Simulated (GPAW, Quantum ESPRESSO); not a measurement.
# Near-edge structure at the Cl K edge of ZrCl (P-3m1), part 3 of 5

Aim: the Cl K edge of ZrCl (P-3m1) by two routes, a Lanczos recursion (XSpectra) and a sum over empty bands (GPAW), to see which features are robust.

Quantum ESPRESSO 7.5 and GPAW 26.7.0; core-hole supercells, plane-wave PAW LDA.

So far. Step 2 (Ground state of the crystal (Quantum ESPRESSO)): The mesh shows no gap, so the system is treated as a metal and the core electron is put at the Fermi level (neutral cell). Step 3 (Spectrum without a core hole, Cl atom 3 (Quantum …): Main maxima below 24 eV (height): 1.3 eV (0.80), 3.6 eV (1.55), 6.8 eV (1.34), 8.7 eV (1.60), 10.2 eV (1.48), 19.6 eV (1.23) and 20.8 eV (1.20).

## 8. Spectrum with XCH, Cl atom 3 (Quantum ESPRESSO)

Level of this step: X-ray absorption near-edge structure, plane-wave PAW LDA, one-electron final states by a Lanczos continued fraction (Quantum ESPRESSO).

The Lanczos recursion gives the spectrum without computing empty bands; each polarisation needs a run of its own on the full k mesh. xe0 is set between filled and empty states, and states below it are cut, here at the Fermi level, which holds the excited electron. The file of filecore holds the core orbital, taken from the hole-free data set.

xspectra.in

```
&input_xspectra
   calculation='xanes_dipole', edge='K'
   prefix='x', outdir='tmp', xiabs=2, xe0=9.8127
   xonly_plot=.false., x_save_file='xanes.sav'
   xniter=3000, xcheck_conv=20, xerror=0.005
   xcoordcrys=.false., xepsilon(1)=1, xepsilon(2)=0, xepsilon(3)=0
/
&plot
   xnepoint=413, xemin=-10, xemax=45, terminator=.true., cut_occ_states=.true.
   xgamma=0.4
/
&pseudos
   filecore='../Cl.wfc'
/
&cut_occ
   cut_desmooth=0.1, cut_stepl=0.05, cut_stepu=0.05, cut_ierror=1e-5
/
6 6 3 0 0 0
```

xspectra_1.in, as its differences from xspectra.in of step 8:

```diff
@@ -5,3 +5,3 @@
    xniter=3000, xcheck_conv=20, xerror=0.005
-   xcoordcrys=.false., xepsilon(1)=1, xepsilon(2)=0, xepsilon(3)=0
+   xcoordcrys=.false., xepsilon(1)=0, xepsilon(2)=0, xepsilon(3)=1
 /
```

Started as:

```sh
OMP_NUM_THREADS=1 mpirun --oversubscribe --bind-to none -np 4 xspectra.x -nk 4 -in xspectra.in > xspectra.out
```

Numbers of over 12 decimals in the logs are rounded to 6 here.

The program printed:

```text
     [... banner and references ...]
Reading input_file

     calculation: xanes_dipole

     xepsilon  [cartesian coordinates]:   1.000000   0.000000   0.000000

     xonly_plot: FALSE
        => complete calculation: Lanczos + spectrum plot

     filecore (core-wavefunction file): ../Cl.wfc

     main plot parameters:
        cut_occ_states: TRUE
        gamma_mode:  constant
        -> using xgamma [eV]:  0.40
        xemin [eV]: -10.00
        xemax [eV]:  45.00
        xnepoint:  413
        xe0 [eV]:   9.812700 (energy zero read in input file)

     WARNING: variable ef_r is obsolete

                      Reading SCF save directory: x.save

     tmp/x.save/

     Exchange-correlation= PZ
                           (   1   1   0   0   0   0   0)

     G-vector sticks info

                           Getting the Fermi energy

     From SCF save directory:
        ehomo [eV]:   10.1449 (highest occupied level)
        elumo [eV]:   10.1987 (lowest occupied level)
        ef    [eV]:   10.1449

     -> ef (in eV) will be written in x_save_file

                           Energy zero of the spectrum

     -> ef will NOT be used as energy zero of the spectrum
       (because xe0 read in input file)

     G-vector sticks info

     bravais-lattice index     =            0
     lattice parameter (alat)  =      10.9558  a.u.
     unit-cell volume          =    1879.5009 (a.u.)^3
     number of atoms/cell      =           12
     number of atomic types    =            3
     number of electrons       =       115.00
     number of Kohn-Sham states=           71
     kinetic-energy cutoff     =      51.0000  Ry
     charge density cutoff     =     300.0000  Ry
     Exchange-correlation= PZ
                           (   1   1   0   0   0   0   0)

     celldm(1)=  10.955762  celldm(2)=   0.000000  celldm(3)=   0.000000
     celldm(4)=   0.000000  celldm(5)=   0.000000  celldm(6)=   0.000000

     crystal axes: (cart. coord. in units of alat)
               a(1) = (   0.866025   0.500000   0.000000 )
               a(2) = (   0.000000  -1.000000   0.000000 )
               a(3) = (   0.000000   0.000000  -1.650381 )

     reciprocal axes: (cart. coord. in units 2 pi/alat)
               b(1) = (  1.154701  0.000000  0.000000 )
               b(2) = (  0.577350 -1.000000  0.000000 )
               b(3) = (  0.000000  0.000000 -0.605921 )

     PseudoPot. #1 for Zr:     Pseudo is Projector augmented-wave + core cor, Zval = 12.0

     PseudoPot. #2 for Cl:     Pseudo is Projector augmented-wave + core cor, Zval =  8.0

     PseudoPot. #3 for Cl:     Pseudo is Projector augmented-wave + core cor, Zval =  7.0

     atomic species   valence    mass     pseudopotential
     Zr               12.00     1.00000     Zr( 1.00)
     Cl0               8.00     1.00000     Cl( 1.00)
     Cl                7.00     1.00000     Cl( 1.00)

      6 Sym. Ops. (no inversion) found

   Cartesian axes

     site n.     atom                  positions (alat units)
         1        Zr     tau(   1) = (   0.0000000  -0.6666667  -1.0415968  )
         2        Zr     tau(   2) = (   0.2886751  -0.1666667  -1.0415968  )
         3        Zr     tau(   3) = (   0.5773503   0.3333333  -1.0415968  )
         4        Zr     tau(   4) = (   0.2886751   0.1666667  -0.6087839  )
         5        Zr     tau(   5) = (   0.5773503  -0.3333333  -0.6087839  )
         6        Zr     tau(   6) = (   0.0000000  -0.3333333  -0.6087839  )
         7        Cl0    tau(   7) = (   0.0000000  -0.6666667  -0.2986336  )
         8        Cl     tau(   8) = (   0.2886751  -0.1666667  -0.2986336  )
         9        Cl     tau(   9) = (   0.5773503   0.3333333  -0.2986336  )
        10        Cl     tau(  10) = (   0.2886751   0.1666667  -1.3517471  )
        11        Cl     tau(  11) = (   0.5773503  -0.3333333  -1.3517471  )
        12        Cl     tau(  12) = (   0.0000000  -0.3333333  -1.3517471  )

     number of k points=   108  Marzari-Vanderbilt smearing, width (Ry)=  0.0150

     Number of k-points >= 100: set verbosity='high' to print them.

     Dense  grid:   164925 G-vectors     FFT dimensions: (  72,  72, 100)

     Smooth grid:    92393 G-vectors     FFT dimensions: (  54,  54,  90)

     The potential is recalculated from file :
     tmp/x.save/charge-density

     Starting wfcs are  102 atomic wfcs
     Checking if some PAW data can be deallocated...

               Reading core wavefunction file for the absorbing atom

     ../Cl.wfc successfully read

                              Attributing the PAW radii
                     for the absorbing atom [units: Bohr radius]

        PAW proj 1: r_paw(l= 0)= 1.95  (1.5*r_cut)
        PAW proj 2: r_paw(l= 0)= 1.95  (1.5*r_cut)
        PAW proj 3: r_paw(l= 1)= 2.40  (1.5*r_cut)
        PAW proj 4: r_paw(l= 1)= 2.40  (1.5*r_cut)

        NB: The calculation will not necessary use all these r_paw values.
            - For a edge in the electric-dipole approximation,
              only the r_paw(l=1) values are used.
            - For a K edge in the electric-quadrupole approximation,
              only the r_paw(l=2) values are used.

            - For a L2 or L3 edge in the electric-quadrupole approximation,

              all projectors (s, p and d) are used.

                          Starting XANES calculation
                     in the electric dipole approximation

     Method of calculation based on the Lanczos recursion algorithm
        - STEP 1: Construction of a kpoint-dependent Lanczos basis,
          in which the Hamiltonian is tridiagonal (each 'iter'
          corresponds to the calculation of one more Lanczos vector)
        - STEP 2: Calculation of the cross-section as a continued fraction
          averaged over the k-points.

     ... Begin STEP 1 ...

        Radial transition matrix element(s) used in the calculation of the
        initial vector of the Lanczos basis (|tilde{phi}_abs> normalized)
        | For PAW proj. (l=1) #1: radial matrix element =   0.019254763
        | For PAW proj. (l=1) #2: radial matrix element =   0.026369894

NB: the    27 k-point are not all listed below because npool=  4
        |-------------------------------------------------------------
        ! k-point #     1:  ( 0.0000,  0.0000,  0.0000),  0.0185,   1
        |-------------------------------------------------------------
 okvan= T
        |   Norm of the initial Lanczos vector: 0.18065453E-01
        |   Estimated error at iter     20:   1.00592720
        |   Estimated error at iter     40:   0.42842804
        |   Estimated error at iter     60:   0.26335298
        |   Estimated error at iter     80:   0.08181341
        |   Estimated error at iter    100:   0.08232697
[...]
!   => CONVERGED at iter    440 with error=  0.00432893
        |-------------------------------------------------------------
        ! k-point #     2:  ( 0.0000,  0.0000, -0.2020),  0.0185,   1
        |-------------------------------------------------------------
 okvan= T
        |   Norm of the initial Lanczos vector: 0.18066055E-01
[...]
!   => CONVERGED at iter    380 with error=  0.00361860
        |-------------------------------------------------------------
     [... 24 further k-points ...]
        ! k-point #    27:  ( 0.3849, -0.3333, -0.4039),  0.0185,   1
        |-------------------------------------------------------------
 okvan= T
        |   Norm of the initial Lanczos vector: 0.18063777E-01
[...]
|   Estimated error at iter    500:   0.00833908
        |   Estimated error at iter    520:   0.00950695
        |   Estimated error at iter    540:   0.00634250
        !   => CONVERGED at iter    560 with error=  0.00353352

     Results of STEP 1 successfully written in x_save_file
     x_save_file name:
     ->  xanes.sav
     x_save_file version:  2

     ... End STEP 1 ...

     ... Begin STEP 2 ...

     The spectrum is calculated using the following parameters:
        xe0 [eV]:    9.8127
        the occupied states are elimintate from the spectrum
        xemin [eV]: -10.00
        xemax [eV]:  45.00
        xnepoint:  413
        constant broadening parameter [eV]:    0.400
        Core level energy [eV]:  -2822.
         (from electron binding energy of neutral atoms in X-ray data booklet)

     Cross-section successfully written in xanes.dat

     ... End STEP 2 ...

                                END JOB XSpectra
```

The job ended after 5.9 min (4 MPI ranks of Arm Neoverse V2, shared host; peak memory 0.23 GiB).

The Cl K spectrum, Cl atom 3, excited-electron core hole (neutral cell) (energy from the energy zero of the input (xe0, at the border of filled and empty states); intensity scaled to a mean of 1 over the first 20 eV; the points at xe0, where the cut of filled states can leave a spike, are interpolated; polarised curves are means over the symmetry-equivalent atoms):

| E (eV) | isotropic | ε ⊥ c | ε ∥ c |
| --- | --- | --- | --- |
| -2.0 | 0.05 | 0.05 | 0.05 |
| -1.5 | 0.07 | 0.07 | 0.07 |
| -1.0 | 0.09 | 0.10 | 0.09 |
| -0.5 | 0.15 | 0.16 | 0.13 |
| 0.0 | 0.32 | 0.37 | 0.23 |
| 0.5 | 0.55 | 0.64 | 0.37 |
| 1.0 | 0.77 | 0.86 | 0.59 |
| 1.5 | 0.85 | 0.79 | 0.96 |
| 2.0 | 1.09 | 0.80 | 1.67 |
| 2.5 | 1.28 | 1.14 | 1.56 |
| 3.0 | 1.14 | 1.11 | 1.21 |
| 3.5 | 0.98 | 0.99 | 0.96 |
| 4.0 | 0.70 | 0.71 | 0.70 |
| 4.5 | 0.67 | 0.61 | 0.78 |
| 5.0 | 0.94 | 0.78 | 1.26 |
| 5.5 | 1.33 | 1.00 | 1.97 |
| 6.0 | 1.43 | 1.05 | 2.19 |
| 6.5 | 1.06 | 0.96 | 1.24 |
| 7.0 | 1.07 | 1.15 | 0.90 |
| 7.5 | 1.27 | 1.48 | 0.87 |
| 8.0 | 1.48 | 1.69 | 1.05 |
| 8.5 | 1.33 | 1.54 | 0.92 |
| 9.0 | 1.30 | 1.58 | 0.73 |
| 9.5 | 1.16 | 1.43 | 0.61 |
| 10.0 | 0.87 | 1.02 | 0.58 |
| 10.5 | 0.77 | 0.87 | 0.57 |
| 11.0 | 0.83 | 0.95 | 0.59 |
| 11.5 | 0.78 | 0.85 | 0.62 |
| 12.0 | 0.72 | 0.72 | 0.71 |
| 12.5 | 0.78 | 0.75 | 0.82 |
| 13.0 | 0.84 | 0.81 | 0.89 |
| 13.5 | 0.81 | 0.75 | 0.93 |
| 14.0 | 0.78 | 0.65 | 1.04 |
| 14.5 | 0.79 | 0.62 | 1.12 |
| 15.0 | 0.85 | 0.72 | 1.10 |
| 15.5 | 0.99 | 0.96 | 1.06 |
| 16.0 | 0.99 | 0.98 | 1.01 |
| 16.5 | 1.01 | 0.89 | 1.24 |
| 17.0 | 1.04 | 0.92 | 1.27 |
| 17.5 | 1.10 | 1.03 | 1.24 |
| 18.0 | 1.13 | 1.05 | 1.29 |
| 18.5 | 1.18 | 1.13 | 1.26 |
| 19.0 | 1.33 | 1.42 | 1.13 |
| 19.5 | 1.34 | 1.57 | 0.89 |
| 20.0 | 1.21 | 1.34 | 0.96 |
| 20.5 | 1.11 | 1.16 | 1.01 |
| 21.0 | 1.04 | 1.10 | 0.91 |
| 21.5 | 1.02 | 1.09 | 0.88 |
| 22.0 | 1.02 | 1.04 | 0.98 |
| 22.5 | 1.02 | 1.00 | 1.08 |
| 23.0 | 1.04 | 0.96 | 1.21 |
| 23.5 | 1.08 | 0.98 | 1.28 |
| 24.0 | 1.01 | 0.94 | 1.17 |
| 24.5 | 1.08 | 1.04 | 1.16 |
| 25.0 | 1.25 | 1.29 | 1.15 |
| 25.5 | 1.22 | 1.26 | 1.14 |
| 26.0 | 1.12 | 1.07 | 1.20 |
| 26.5 | 1.08 | 1.00 | 1.25 |
| 27.0 | 1.04 | 0.95 | 1.21 |
| 27.5 | 1.04 | 0.99 | 1.15 |
| 28.0 | 1.17 | 1.10 | 1.29 |
| 28.5 | 1.13 | 1.04 | 1.30 |
| 29.0 | 1.02 | 0.93 | 1.21 |
| 29.5 | 1.06 | 0.96 | 1.26 |
| 30.0 | 1.10 | 0.99 | 1.33 |
| 30.5 | 1.01 | 0.97 | 1.11 |
| 31.0 | 0.92 | 0.91 | 0.95 |
| 31.5 | 0.91 | 0.87 | 0.99 |
| 32.0 | 0.96 | 0.91 | 1.06 |

Main maxima below 24 eV (height): 2.4 eV (1.28), 5.9 eV (1.49), 8.0 eV (1.48), 11.2 eV (0.84), 19.2 eV (1.37) and 23.5 eV (1.08). 

The total-energy difference is 2826.81 eV. One term is added: -17.80 eV, since the hole is spin-paired here and a spin-polarised one costs that much less in the free atom (computed apart). The photon energy is then 2809.01 eV. The functional leaves an error in such absolute values: in the free atom LDA prices this hole 9.7 eV below PBE (computed apart), and PBE is itself good to a few eV.

## 9. Another broadening

The final state's lifetime shortens with energy, so measured features broaden above the edge; the saved Lanczos coefficients are redrawn with a width that grows.

xspectra_plot.in

```
&input_xspectra
   calculation='xanes_dipole', edge='K'
   prefix='x', outdir='tmp', xiabs=2, xe0=9.8127
   xonly_plot=.true., x_save_file='xanes.sav'
   xniter=3000, xcheck_conv=20, xerror=0.005
   xcoordcrys=.false., xepsilon(1)=1, xepsilon(2)=0, xepsilon(3)=0
/
&plot
   xnepoint=413, xemin=-10, xemax=45, terminator=.true., cut_occ_states=.true.
   gamma_mode='variable', gamma_energy(1)=4, gamma_energy(2)=25, gamma_value(1)=0.32, gamma_value(2)=2.5
/
&pseudos
   filecore='../Cl.wfc'
/
&cut_occ
   cut_desmooth=0.1, cut_stepl=0.05, cut_stepu=0.05, cut_ierror=1e-5
/
6 6 3 0 0 0
```

Started as:

```sh
OMP_NUM_THREADS=1 xspectra.x -in xspectra_plot.in > xspectra_plot.out
```

The program printed:

```text
     [... banner and references ...]
Reading input_file
     -------------------------------------------------------------------------

     calculation: xanes_dipole

     xonly_plot: TRUE
        => only the spectrum plot

     main plot parameters:
        cut_occ_states: TRUE
        gamma_mode:  variable
        -> first, constant up to point ( 4.00, 0.32) [eV]
        -> then, linear up to point (25.00, 2.50) [eV]
        -> finally, constant up to xemax
        xemin [eV]: -10.00
        xemax [eV]:  45.00
        xnepoint:  413
[...]
xemin [eV]: -10.00
        xemax [eV]:  45.00
        xnepoint:  413
        energy-dependent broadening parameter:
         -> first, constant up to point ( 4.00, 0.32) [eV]
         -> then, linear up to point (25.00, 2.50) [eV]
         -> finally, constant up to xemax
        Core level energy [eV]:  -2822.
         (from electron binding energy of neutral atoms in X-ray data booklet)

     Cross-section successfully written in xanes.dat

     -------------------------------------------------------------------------
                                END JOB XSpectra
     -------------------------------------------------------------------------
[key lines of the parts left out:]
Fermi level [eV]:  10.1449
```

Run time: 3.6 s. Hardware: 1 MPI rank; peak memory 0.05 GiB.

With a Lorentzian half width 0.32 eV up to 4 eV, rising linearly to 2.5 eV at 25 eV, the maxima are 2.4 eV (1.38), 5.8 eV (1.42), 8.0 eV (1.33) and 19.2 eV (1.11).

## 10. Ground state of the crystal (GPAW)

The second program starts from its own ground state, on the same cell and functional.

scf.py

```python
import numpy as np
from ase import Atoms
from ase.parallel import parprint, paropen
from gpaw import GPAW, PW, FermiDirac, Mixer, MixerDif, setup_paths
from gpaw.test import gen
setup_paths.insert(0, '.')
gen('Cl', name='nch1s', xcname='LDA', corehole=(1, 0, 0), write_xml=True)
from gpaw.mpi import world
world.barrier()

atoms = Atoms('Zr2Cl2',
    cell=[[3.34721105, 0, 0],
     [-1.67360552, 2.8987698, 0],
     [0, 0, 9.5681473]],
    scaled_positions=[[0.33333333, 0.66666667, 0.36887481],
     [0.66666667, 0.33333333, 0.63112519],
     [0.33333333, 0.66666667, 0.8190517],
     [0.66666667, 0.33333333, 0.1809483]],
    pbc=True)
atoms.calc = calc = GPAW(legacy_gpaw=True, mode=PW(500), xc='LDA', setups={2: 'nch1s'},
    kpts={'size': (9, 9, 3), 'gamma': True}, occupations=FermiDirac(0.05),
    charge=0, mixer=Mixer(0.1, 5, 50), maxiter=150,
    convergence={'density': 0.0001}, txt='scf.txt')
energy = atoms.get_potential_energy() + calc.get_reference_energy()
ef = calc.get_fermi_level()
out = dict(energy=energy, fermi=ef, forces=atoms.get_forces().tolist())
parprint(f'all-electron energy {energy:.4f} eV, Fermi level {ef:.4f} eV')
ev = np.array([[calc.get_eigenvalues(k, s) for k in range(len(calc.get_ibz_k_points()))] for s in range(calc.get_number_of_spins())])
out['homo'], out['lumo'], out['counts'] = ev[ev < ef].max(), ev[ev > ef].min(), sorted(set((ev < ef).sum((0, 2)).tolist()))
out['filled'] = (ev[:, 0] < ef).sum(1).tolist()
import json
with paropen('out.json', 'w') as f:
    json.dump(out, f)
```

Started as:

```sh
OMP_NUM_THREADS=1 mpirun -n 4 gpaw python scf.py
```

The program printed:

```text
Input parameters:
  convergence: {density: 0.0001}
  kpts: {gamma: True,
         size: (9, 9, 3)}
  maxiter: 150
  mixer: {backend: pulay,
          beta: 0.1,
          method: separate,
          nmaxold: 5,
          weight: 50}
  mode: {ecut: 500.0,
         name: pw}
  occupations: {fixmagmom: False,
                name: fermi-dirac,
                width: 0.05}
  setups: {2: nch1s}

Initialize ...

[...]
3s(2) :    -0.760282     1.143215
*s    :     0.239718
3p(5) :    -0.319739     1.008389
*p    :     0.680261
*d    :     0.000000
--------------------------------

Diagonalizing with gridspacing h=0.050

state   all-electron     PAW
-------------------------------
3s:      -0.760282    -0.760987
3p:      -0.319739    -0.320416
*d:                    0.046341
*f:                    0.076040
-------------------------------
all-electron energy -220637.4747 eV, Fermi level 6.5965 eV
[key lines of the parts left out:]
Converged after 17 iterations.
Dipole moment: (-0.000002, 0.000001, -0.000010) |e|*Ang
Free energy:    -26.101749
Fermi level: 6.59655
```

The mesh shows no gap, so the system is treated as a metal and the core electron is put at the Fermi level (neutral cell).

[end of part 3 of 5]

[Banner, clock and machine lines of the logs are left out without a mark of their own.]

[Logs are printed without paths, hosts, clocks, repeated set-up lines and the standing remarks that a program may print on its own settings, such as how far it seeks lower states.]

[Hosts, paths, dates, database ids (printed as entryN), source tags and the programs' standing remarks are cut or masked in the printed files.]

[Lists of maxima count a maximum above −3 eV only where it reaches 4 % of the highest in the window and stands out from its surroundings by 2 % of it (1.5 % where it reaches 55 %); shoulders and weaker maxima are passed over, and of the rest the first, up to two pre-edge ones and the few strongest are named.]
